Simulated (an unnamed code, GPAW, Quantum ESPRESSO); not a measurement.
**Monolayer T-PbI2: surface electronic structure**

How far below the vacuum do the levels of monolayer T-PbI2 lie, and where along the normal do they sit?

Main program and level: unnamed code, Quantum ESPRESSO 7.5 and GPAW 26.7.0; DFT, PBE, plane-wave PAW, default files, scalar-relativistic, in the first sound run; inputs show where later runs differ.

**1. Set-up**

The structure is trigonal, space group P-3m1 (No. 164). Conventional cell: a = 4.555 Å, b = 4.555 Å, c = 6.977 Å, α = 90.00°, β = 90.00°, γ = 120.00°. Nearest to Pb lie 6 I at 3.21 Å. Nearest to I lie 3 Pb at 3.21 Å. Farther neighbours and most contacts between anions are not listed.

**2. The crystal that the slab is cut from**

The crystal itself, as given and without relaxation, is the reference for what the surface changes.

Contents of input.yaml:

```yaml
crystal:
  lattice:
    - [4.555, 0.0, 0.0]
    - [-2.2775, 3.9447457142, 0.0]
    - [0.0, 0.0, 6.977]
  atoms:
    - { symbol: Pb, position: [0.0, 0.0, 0.0] }
    - { symbol: I, position: [0.6666666667, 0.3333333333, 0.735] }
    - { symbol: I, position: [0.3333333333, 0.6666666667, 0.265] }
kpoints:
  mp_grid: { grid: [6, 6, 4] }
scf:
  occupations: { method: fermi_dirac, width: 0.02 }
  n_extra_bands: 12
hamiltonian:
  xc: pbe
  pseudopotentials: { kind: paw }
output:
  forces: true
  stress: true
  efg: { contact_densities: true }
  dos:
    projected: true
    de: 0.05
    e_range: [-30, 12]
    nscf_kmesh: { grid: [12, 12, 6] }
```

Launch:

```bash
> dft run input.yaml --threads 4 --pin off --max-ram 12288MiB --backend cpu --events-out ev --progress --plain --runs-dir out
```

Numbers of over 12 decimals in the logs are rounded to 6 here.

Log:

```text
scf.n_extra_bands = 12 over 24 filled bands (N_el = 48.0): the run solves 36 bands
I, Pb: output.efg is read without spin–orbit coupling, which moves field gradients at and beside such atoms by some per cent and up to a factor of two; PAW files take it under magnetization.noncollinear and magnetization.spin_orbit
Engine: dft, x86_64-unknown-linux-gnu
Pseudopotentials: kind: paw
Pseudopotential: Pb, paw, valence charge 14, recommended cutoff 420 eV (normal), Pb.paw
Pseudopotential: I, paw, valence charge 17, recommended cutoff 420 eV (normal), I.paw
Functional definition: PBE
  parameter kappa = 0.804
  parameter beta = 0.066725
  exchange = pbe_x(kappa = kappa, mu = beta*pi^2/3)
  correlation = pbe_c(beta = beta)
Crystal: 3 atoms, lattice volume = 125.365 Å³
Basis set: ecut = 420 eV, 2453 PW (Γ), exchange–correlation on 64×64×96 points (8 copies of the dense FFT grid, shifted against one another)
Bands: 36, of which v1, the nominal top of the filled ones, is band 24 counted from 1 (23 counted from 0)
Symmetry: 12 space group operations
Space group: P-3m1 (ITA 164), of the structure as read, at distance tolerance 5.0e-5 Å
k-points: 24 of 144
Non-local potential: Pb, projectors of the file, l = 0: 2, l = 1: 2, l = 2: 2, l = 3: 2
Non-local potential: I, projectors of the file, l = 0: 2, l = 1: 2, l = 2: 2, l = 3: 2
PAW form: soft (Blöchl's): semilocal exchange-correlation on the pseudo side does not see the compensation charge
PAW one-centre angular grid: Pb, 590 points (default); XC on 64 Gauss nodes
PAW one-centre angular grid: I, 590 points (default); XC on 64 Gauss nodes
Initial density: superposition of atomic densities (neutral atoms: chi_scale 0, normalization atom), corrected by the library's trained network
Initial wavefunctions: pseudopotential atomic-orbital guess
Functional: x = pbe(κ = 0.804, μ = 0.219515), c = pbe(β = 0.066725)
SCF iter   1: F=—  HF=-26934.182594 eV  |F-HF|=—  |Δ(HF+E_count)|=         —  Δρ=6.81e-4  dr2=5.18e-4  ethr=1.77e-3  ⟨swp⟩=8.7  Hψ=4794  notcnv=0  defer=17
preconditioner: auto → Resta (q_TF=auto, 2.325 Å⁻¹)  ε∞=2.2  [insulator: Δε(μ)=2.218 eV  Ē_g=16.283 eV  σ=0.020 eV  W_gap=1.00  n_scr=22 (ndim 8)  ℏωp=17.5 eV  f_vac=0.121  D(μ)=0.00/eV (n_scr^D=0)  ε∞_Penn≈2.2]
SCF iter   2: F=—  HF=-26934.181253 eV  |F-HF|=—  |Δ(HF+E_count)|=   1.34e-3  Δρ=4.87e-4  dr2=2.78e-4  ethr=1.08e-6  ⟨swp⟩=3.0  Hψ=1961  notcnv=0  defer=141
SCF iter   3: F=—  HF=-26934.181237 eV  |F-HF|=—  |Δ(HF+E_count)|=   1.65e-5  Δρ=3.07e-4  dr2=8.12e-5  ethr=5.78e-7  ⟨swp⟩=2.0  Hψ=1294  notcnv=0  defer=141
SCF iter   4: F=—  HF=-26934.181331 eV  |F-HF|=—  |Δ(HF+E_count)|=   9.44e-5  Δρ=7.28e-5  dr2=6.25e-6  ethr=1.69e-7  ⟨swp⟩=2.0  Hψ=1369  notcnv=0  defer=141
SCF iter   5: F=—  HF=-26934.181342 eV  |F-HF|=—  |Δ(HF+E_count)|=   1.07e-5  Δρ=6.45e-5  dr2=5.79e-6  ethr=1.30e-8  ⟨swp⟩=2.7  Hψ=1320  notcnv=0  defer=141
SCF iter   6: F=—  HF=-26934.181340 eV  |F-HF|=—  |Δ(HF+E_count)|=   2.40e-6  Δρ=1.68e-5  dr2=3.10e-7  ethr=1.21e-8  ⟨swp⟩=2.0  Hψ=1293  notcnv=0  defer=141
SCF iter   7: F=-26934.181339 eV  HF=-26934.181339 eV  |F-HF|=2.80e-8  |Δ(HF+E_count)|=   8.79e-8  Δρ=4.36e-6  dr2=2.65e-8  ethr=2.08e-10  ⟨swp⟩=12.2  Hψ=5045  notcnv=0
SCF 1 converged in 7 iterations: F = -26934.181339 eV  dr2 = 2.65e-8
  greatest PAW one-centre occupation: 0.999 electrons in one spin orbital (limit 2), on the I atom at site 2 (counted from 0), in its partial waves of l = 2
NSCF: frozen V_eff on 100 k-points
SCF converged after 7 iterations
Free energy (F): -26934.181339 eV
Harris-Foulkes:  -26934.181339 eV  (|F-HF|=2.80e-8)
Internal energy: -26934.181339 eV  (E = F + TS)
E sigma→0 (E₀):  -26934.181339 eV
Fermi energy:    6.271650 eV
--- Per-component energies (eV) ---
  E_band       = -870.784665
  E_kinetic    = 664.331457
  E_local      = -5494.355375  (includes V_loc(G=0)·N_el)
  E_nonlocal   = 168.038483
  E_hartree    = 2671.602513
  E_xc         = -477.278374
  E_vxc        = -389.779168  (∫ρ·V_xc dr)
  E_paw        = -20034.834689  (= ΣΔE_a)
  E_vpaw       = -1162.237079  (= ΣTr[D̂ρ^β])
  E_aug_tail   = 0.000029  (compensation charges beyond the density's cutoff)
  E_ewald      = -4431.685384
  E_smearing   = -0.000000  (= −TS)
  E_closure    = -0.000000  (closes the sum)
  Σ components = -26934.181339   (vs F -26934.181339, Δ=0.00e0)
--- Forces (eV/Å), atoms counted from 1 ---
  atom   1  Pb    -0.00000000    -0.00000000     0.00000000
  atom   2  I      0.00000000    -0.00000000    -0.17323443
  atom   3  I     -0.00000000     0.00000000     0.17323443
  max |Σ_I F_I| component: 5.55e-17 eV/Å
--- Stress (GPa, compression-positive) ---
        1.809459       0.000000       0.000000
        0.000000       1.809459       0.000000
        0.000000       0.000000       1.882267
  P = ⅓ Tr σ = 1.8337 GPa (18.337 kbar)
--- PAW observables at the nuclei: V_zz in 10²¹ V/m², potentials from the cell's mean, atoms counted from 1 ---
  atom   1  Pb V_zz =    +1.783483   η = 0.0000   by run symmetry: allowed
            electrostatic potential = -17474.682546 V   contact ρ = 16532768.386722 e/Å³
  atom   2  I  V_zz =    +0.566595   η = 0.0000   by run symmetry: allowed
            electrostatic potential = -8887.652419 V   contact ρ = 1603935.642154 e/Å³
  atom   3  I  V_zz =    +0.566595   η = 0.0000   by run symmetry: allowed
            electrostatic potential = -8887.652419 V   contact ρ = 1603935.642154 e/Å³
--- Band table (eV; the first three rows and the last of 24) ---
  k-point 0: bands = [... 20 lower, 4.1314, 4.2225, 4.2225, 4.4457, 7.6208, 8.5174, 8.5174, 11.5697, ... 8 higher]
  k-point 1: bands = [... 20 lower, 4.0422, 4.3332, 4.3332, 4.8959, 7.5014, 8.4220, 8.4220, 11.6840, ... 8 higher]
  k-point 2: bands = [... 20 lower, 3.9965, 4.4009, 4.4009, 5.1626, 7.3783, 8.3307, 8.3307, 11.5786, ... 8 higher]
  k-point 23: bands = [... 20 lower, 2.4819, 4.3863, 4.3863, 5.0776, 8.5341, 8.5341, 9.3304, 12.2155, ... 8 higher]
```

Run time: 6.5 s. Hardware: 4 threads of Intel Xeon Platinum 8488C (Sapphire Rapids), shared host; peak memory 0.62 GiB; 17 s of CPU time.

In the SCF lines HF is the Harris–Foulkes energy and dr2 the Hartree energy of the density residual, in eV; the loop may stop once dr2 is under the threshold and the program's other checks hold. Hψ counts applications of the Hamiltonian.

Numbers from this step:

- free energy: -26934.1813 eV
- Fermi energy: 6.272 eV
- symmetry operations: 12
- pressure: 1.834 GPa
- gap on the k-mesh: 2.216 eV
- zero of energy: valence-band maximum
- share of occupied states in no projected shell: 0.003 of the occupied states in the window

Simulated valence spectra by photon energy, shown to 13 eV, since a deeper line would dwarf them at some energies; the 100 % can be that line's tail at the edge; this run's widths, added to any smearing of the DOS itself: Gaussian 0.35 eV, Lorentzian 0.1 eV plus 0.03 an eV of depth. The intensity by binding energy, zero at the valence-band maximum; values in % of the maximum within 13 eV:

```tsv
binding energy (eV)	21.2 eV	40.8 eV	150 eV	1486.7 eV	5414.7 eV
-1.0	1.02	2.55	1.23	1.39	1.25
-0.5	2.11	3.68	2.35	2.53	2.31
0.0	19.2	19.7	20.0	20.4	19.2
0.5	62.5	61.1	63.8	64.8	60.3
1.0	99.0	99.1	97.9	99.0	89.2
1.5	68.3	69.0	67.2	67.7	62.0
2.0	67.9	68.8	66.1	66.2	62.0
2.5	53.3	55.4	51.9	52.0	49.2
3.0	34.8	37.7	33.8	33.9	32.5
3.5	7.03	9.94	7.21	7.44	7.08
4.0	1.68	4.81	2.14	2.43	2.26
4.5	0.939	4.35	1.51	1.83	1.70
5.0	0.675	4.41	1.37	1.72	1.63
5.5	0.598	4.70	1.48	1.87	1.85
6.0	0.726	5.25	2.01	2.45	2.62
6.5	1.91	6.99	5.18	5.74	7.00
7.0	8.55	14.3	21.1	22.4	29.4
7.5	9.37	15.6	21.3	23.1	30.7
8.0	1.50	8.58	4.43	5.21	6.10
8.5	0.517	8.61	2.64	3.34	3.42
9.0	0.293	9.63	2.65	3.37	3.27
9.5	0.201	11.1	3.28	4.01	3.89
10.0	0.151	13.3	4.85	5.48	5.48
10.5	-	16.8	9.43	9.50	10.1
11.0	-	27.3	34.6	30.5	35.1
11.5	-	48.7	98.7	83.5	98.7
12.0	-	37.9	48.1	42.7	49.3
12.5	-	37.8	15.3	16.8	17.1
```

Recipe: projected DOS times atomic cross section and asymmetry factor (unpolarised light, 45° from the beam), occupied states only, Fermi edge at 20 K, a Lorentzian width of 0.1 eV growing by 0.03 eV per eV of binding energy, and a resolution of 0.35 eV. Curves are cut 10 eV under the photon energy, above any shell that the free atom's threshold puts out of reach, or at the lower edge of the window: 10.4 eV at 21.2 eV, 17.7 eV at 40.8 eV, 17.7 eV at 150 eV, 17.7 eV at 1486.7 eV and 17.7 eV at 5414.7 eV. Matrix elements of the solid and inelastic losses aren't modelled, nor non-dipole terms, which matter above 3 keV.

Share of each shell in the spectrum's area (%), by photon energy:

```tsv
shell	21.2 eV	40.8 eV	150 eV	1486.7 eV	5414.7 eV
Pb 6s	3.1	0.1	2.6	1.8	3.4
Pb 6p	6.3	0.4	1.5	0.9	1.5
Pb 5d	0.0	95.5	58.8	75.2	68.3
I 5s	0.0	0.3	13.3	6.8	10.1
I 5p	90.6	3.6	23.9	15.3	16.6
```

**3. Relaxing the atoms**

System of this step: PbI2. The cell holds 3 atoms: 2 I and 1 Pb. Cell: a = 4.555 Å, b = 4.555 Å, c = 18.698 Å, α = 90.0°, β = 90.0°, γ = 120.0°. It derives from PbI2. How the cell was made: sheets cut from a layered crystal; 1 sheet. Regions: L1, 1 atom (1 I); L2, 1 atom (1 Pb); L3, 1 atom (1 I). Vacuum lies along c.

Levels and vacuum steps follow bond lengths, so the atoms are relaxed first. A dispersion term is on.

Contents of input.yaml:

```yaml
crystal:
  lattice:
    - [4.555, 0.0, 0.0]
    - [-2.2775, 3.944745714, 0.0]
    - [0.0, 0.0, 18.69781]
  atoms:
    - { symbol: I, position: [0.333333333, 0.666666667, 0.598883506] }
    - { symbol: Pb, position: [0.0, 0.0, 0.5] }
    - { symbol: I, position: [0.666666667, 0.333333333, 0.401116494] }
kpoints:
  mp_grid: { grid: [6, 6, 1] }
scf:
  occupations: { method: fermi_dirac, width: 0.02 }
  n_extra_bands: 8
hamiltonian:
  xc: pbe
  pseudopotentials: { kind: paw }
  dispersion: d3bj
output:
  forces: true
  write_potential: true
  volumetric_format: []
relax:
  f_tol: 0.03
  max_steps: 45
```

Log:

```text
[...]
Crystal: 3 atoms, lattice volume = 335.968 Å³
Basis set: ecut = 420 eV, 6621 PW (Γ), exchange–correlation on 64×64×250 points (8 copies of the dense FFT grid, shifted against one another)
Bands: 32, of which v1, the nominal top of the filled ones, is band 24 counted from 1 (23 counted from 0)
Symmetry: 12 space group operations
[...]
k-points: 7 of 36
[...]
SCF iter   1: F=—  HF=-26934.861936 eV  |F-HF|=—  |Δ(HF+E_count)|=         —  Δρ=5.39e-4  dr2=1.52e-3  ethr=1.77e-3  ⟨swp⟩=11.3  Hψ=1385  notcnv=0
[...]
SCF iter   6: F=-26934.864440 eV  HF=-26934.864440 eV  |F-HF|=3.07e-7  |Δ(HF+E_count)|=   6.27e-6  Δρ=8.19e-6  dr2=5.51e-7  ethr=5.60e-9  ⟨swp⟩=8.4  Hψ=1508  notcnv=0
SCF 1 converged in 6 iterations: F = -26934.864440 eV  dr2 = 5.51e-7
[...]
relax step   1: F+E_penalty+E_count = -26934.86443982 eV  Δ(F+E_penalty+E_count) = +0.000e0 eV  max|allowed force component| = 1.981e-1 eV/Å  Δτ_max = 0.0000 Å  (6 SCF iters, dr2 threshold 2.25e-5 eV, accepted)
[...]
iter 1 solved again at ethr=2.10e-5 eV; its pass at ethr=3.10e-3 eV (dr2=1.01e-2 eV) is discarded
[...]
SCF iter   5: F=-26934.874487 eV  HF=-26934.874487 eV  |F-HF|=2.00e-7  |Δ(HF+E_count)|=   2.03e-6  Δρ=9.85e-6  dr2=2.85e-7  ethr=5.11e-9  ⟨swp⟩=11.0  Hψ=1574  notcnv=0
SCF 2 converged in 5 iterations: F = -26934.874487 eV  dr2 = 2.85e-7
relax step   2: F+E_penalty+E_count = -26934.87448715 eV  Δ(F+E_penalty+E_count) = -1.005e-2 eV  max|allowed force component| = 4.428e-2 eV/Å  Δτ_max = 0.0665 Å  (5 SCF iters, dr2 threshold 2.45e-6 eV, accepted)
SCF iter   1: F=—  HF=-26934.875089 eV  |F-HF|=—  |Δ(HF+E_count)|=         —  Δρ=2.06e-4  dr2=2.81e-4  ethr=5.64e-6  ⟨swp⟩=4.4  Hψ=503  notcnv=0  defer=16
[...]
SCF iter   5: F=-26934.875039 eV  HF=-26934.875039 eV  |F-HF|=7.20e-9  |Δ(HF+E_count)|=   3.94e-8  Δρ=1.86e-6  dr2=8.56e-9  ethr=2.08e-10  ⟨swp⟩=9.3  Hψ=1350  notcnv=0
SCF 3 converged in 5 iterations: F = -26934.875039 eV  dr2 = 8.56e-9
relax step   3: F+E_penalty+E_count = -26934.87503945 eV  Δ(F+E_penalty+E_count) = -5.523e-4 eV  max|allowed force component| = 1.946e-3 eV/Å  Δτ_max = 0.0119 Å  (5 SCF iters, accepted)
NSCF: frozen V_eff on 7 k-points
the band table was solved once a step of the walk had ended and its energy, with any forces and stress, was formed, with the checks that follow a solve (1566 applications of the Hamiltonian). They found nothing against the state; the energy, forces and stress were not computed again (output.eigenvalues in the input reference)
WARN: The output density's exchange-correlation potential varies sharply where the density is thin. Do not read a vacuum level from v_tot or v_xc, or from such a field of the output density. On a cell that repeats whose density bears no net charge and no dipole along the vacuum's axis use v_es (v_loc + v_h of the components); under efield.dipole_correction with no amplitude use v_es + v_field, which holds any externa [...]
SCF converged after 5 iterations
Free energy (F): -26934.875039 eV
[...]
Internal energy: -26934.875039 eV  (E = F + TS)
E sigma→0 (E₀):  -26934.875039 eV
Fermi energy:    -0.832028 eV
[...]
--- Forces (eV/Å), atoms counted from 1 ---
  atom   1  I      0.00000000    -0.00000000    -0.00194567
  atom   2  Pb    -0.00000000     0.00000000     0.00000000
  atom   3  I      0.00000000     0.00000000     0.00194567
  max |Σ_I F_I| component: 5.26e-31 eV/Å
--- Band table (eV; the first three rows and the last of 7) ---
  k-point 0: bands = [... 20 lower, -2.8907, -2.6575, -2.6575, -2.4993, 0.4501, 1.3700, 1.3700, 3.5299, ... 4 higher]
  k-point 1: bands = [... 20 lower, -3.1844, -3.1002, -2.6479, -2.1548, 0.9285, 1.4684, 1.5895, 3.8978, ... 4 higher]
  k-point 2: bands = [... 20 lower, -3.5856, -3.0346, -2.7458, -2.5019, 1.0870, 1.8603, 2.0340, 3.8080, ... 4 higher]
  k-point 6: bands = [... 20 lower, -4.3192, -3.0794, -3.0794, -2.3291, 1.7250, 1.7250, 2.3966, 5.1217, ... 4 higher]
--- Relaxed structure (3 steps of the walk, 3 accepted, 0 SCFs on fresh bases) ---
  F+E_penalty+E_count = -26934.87503945 eV   max|allowed force component| = 1.946e-3 eV/Å
  atoms:
    - { symbol: I, position: [0.333333, 0.666667, 0.601803] }
    - { symbol: Pb, position: [0, 0, 0.5] }
    - { symbol: I, position: [0.666667, 0.333333, 0.398197] }
```

The job ended after 2.8 s (4 threads; peak memory 0.72 GiB; 9.6 s of CPU time).

The steps of the relaxation:

```tsv
step	energy less that of the first step (eV)	largest force component (eV/Å)
1	0.0000	0.1981
2	-0.0100	0.0443
3	-0.0106	0.0019
```

Forces are held to the 12 operations that the run works with; a distortion that breaks them can't arise in this run.

The atoms that moved most (Å):

```tsv
atom	dx	dy	dz	length
I1	0.000	0.000	0.055	0.055
I3	0.000	0.000	-0.055	0.055
```

The relaxed structure:

```xyz
3
Lattice="4.5550 0.0000 0.0000 -2.2775 3.9447 0.0000 0.0000 0.0000 18.6978" Properties=species:S:1:pos:R:3
I     0.0000    2.6298   11.2524
Pb    0.0000    0.0000    9.3489
I     2.2775    1.3149    7.4454
```

This step gave:

* free energy: -26934.8750 eV
* Fermi energy: -0.8320 eV
* gap on the k-mesh: 2.605 eV
* ionisation potential, upper face: 6.354 eV
* upper vacuum level less the lowest empty level (Kohn–Sham affinity): 3.749 eV
* ionisation potential, lower face: 6.354 eV

The relaxation ends 3.5 meV an atom lower, with a largest force component of 0.0019 eV/Å.

[end of part 1 of 8]

[Logs are printed without paths, hosts, clocks, repeated set-up lines and the standing remarks that a program may print on its own settings, such as how far it seeks lower states.]

[Hosts, paths, dates, database ids (printed as entryN), source tags and the programs' standing remarks are cut or masked in the printed files.]

[Maps of the electrostatic potential energy from the unnamed code leave out the sawtooth potential of an applied field or a dipole correction, so their vacuum need not be flat; work functions include it.]
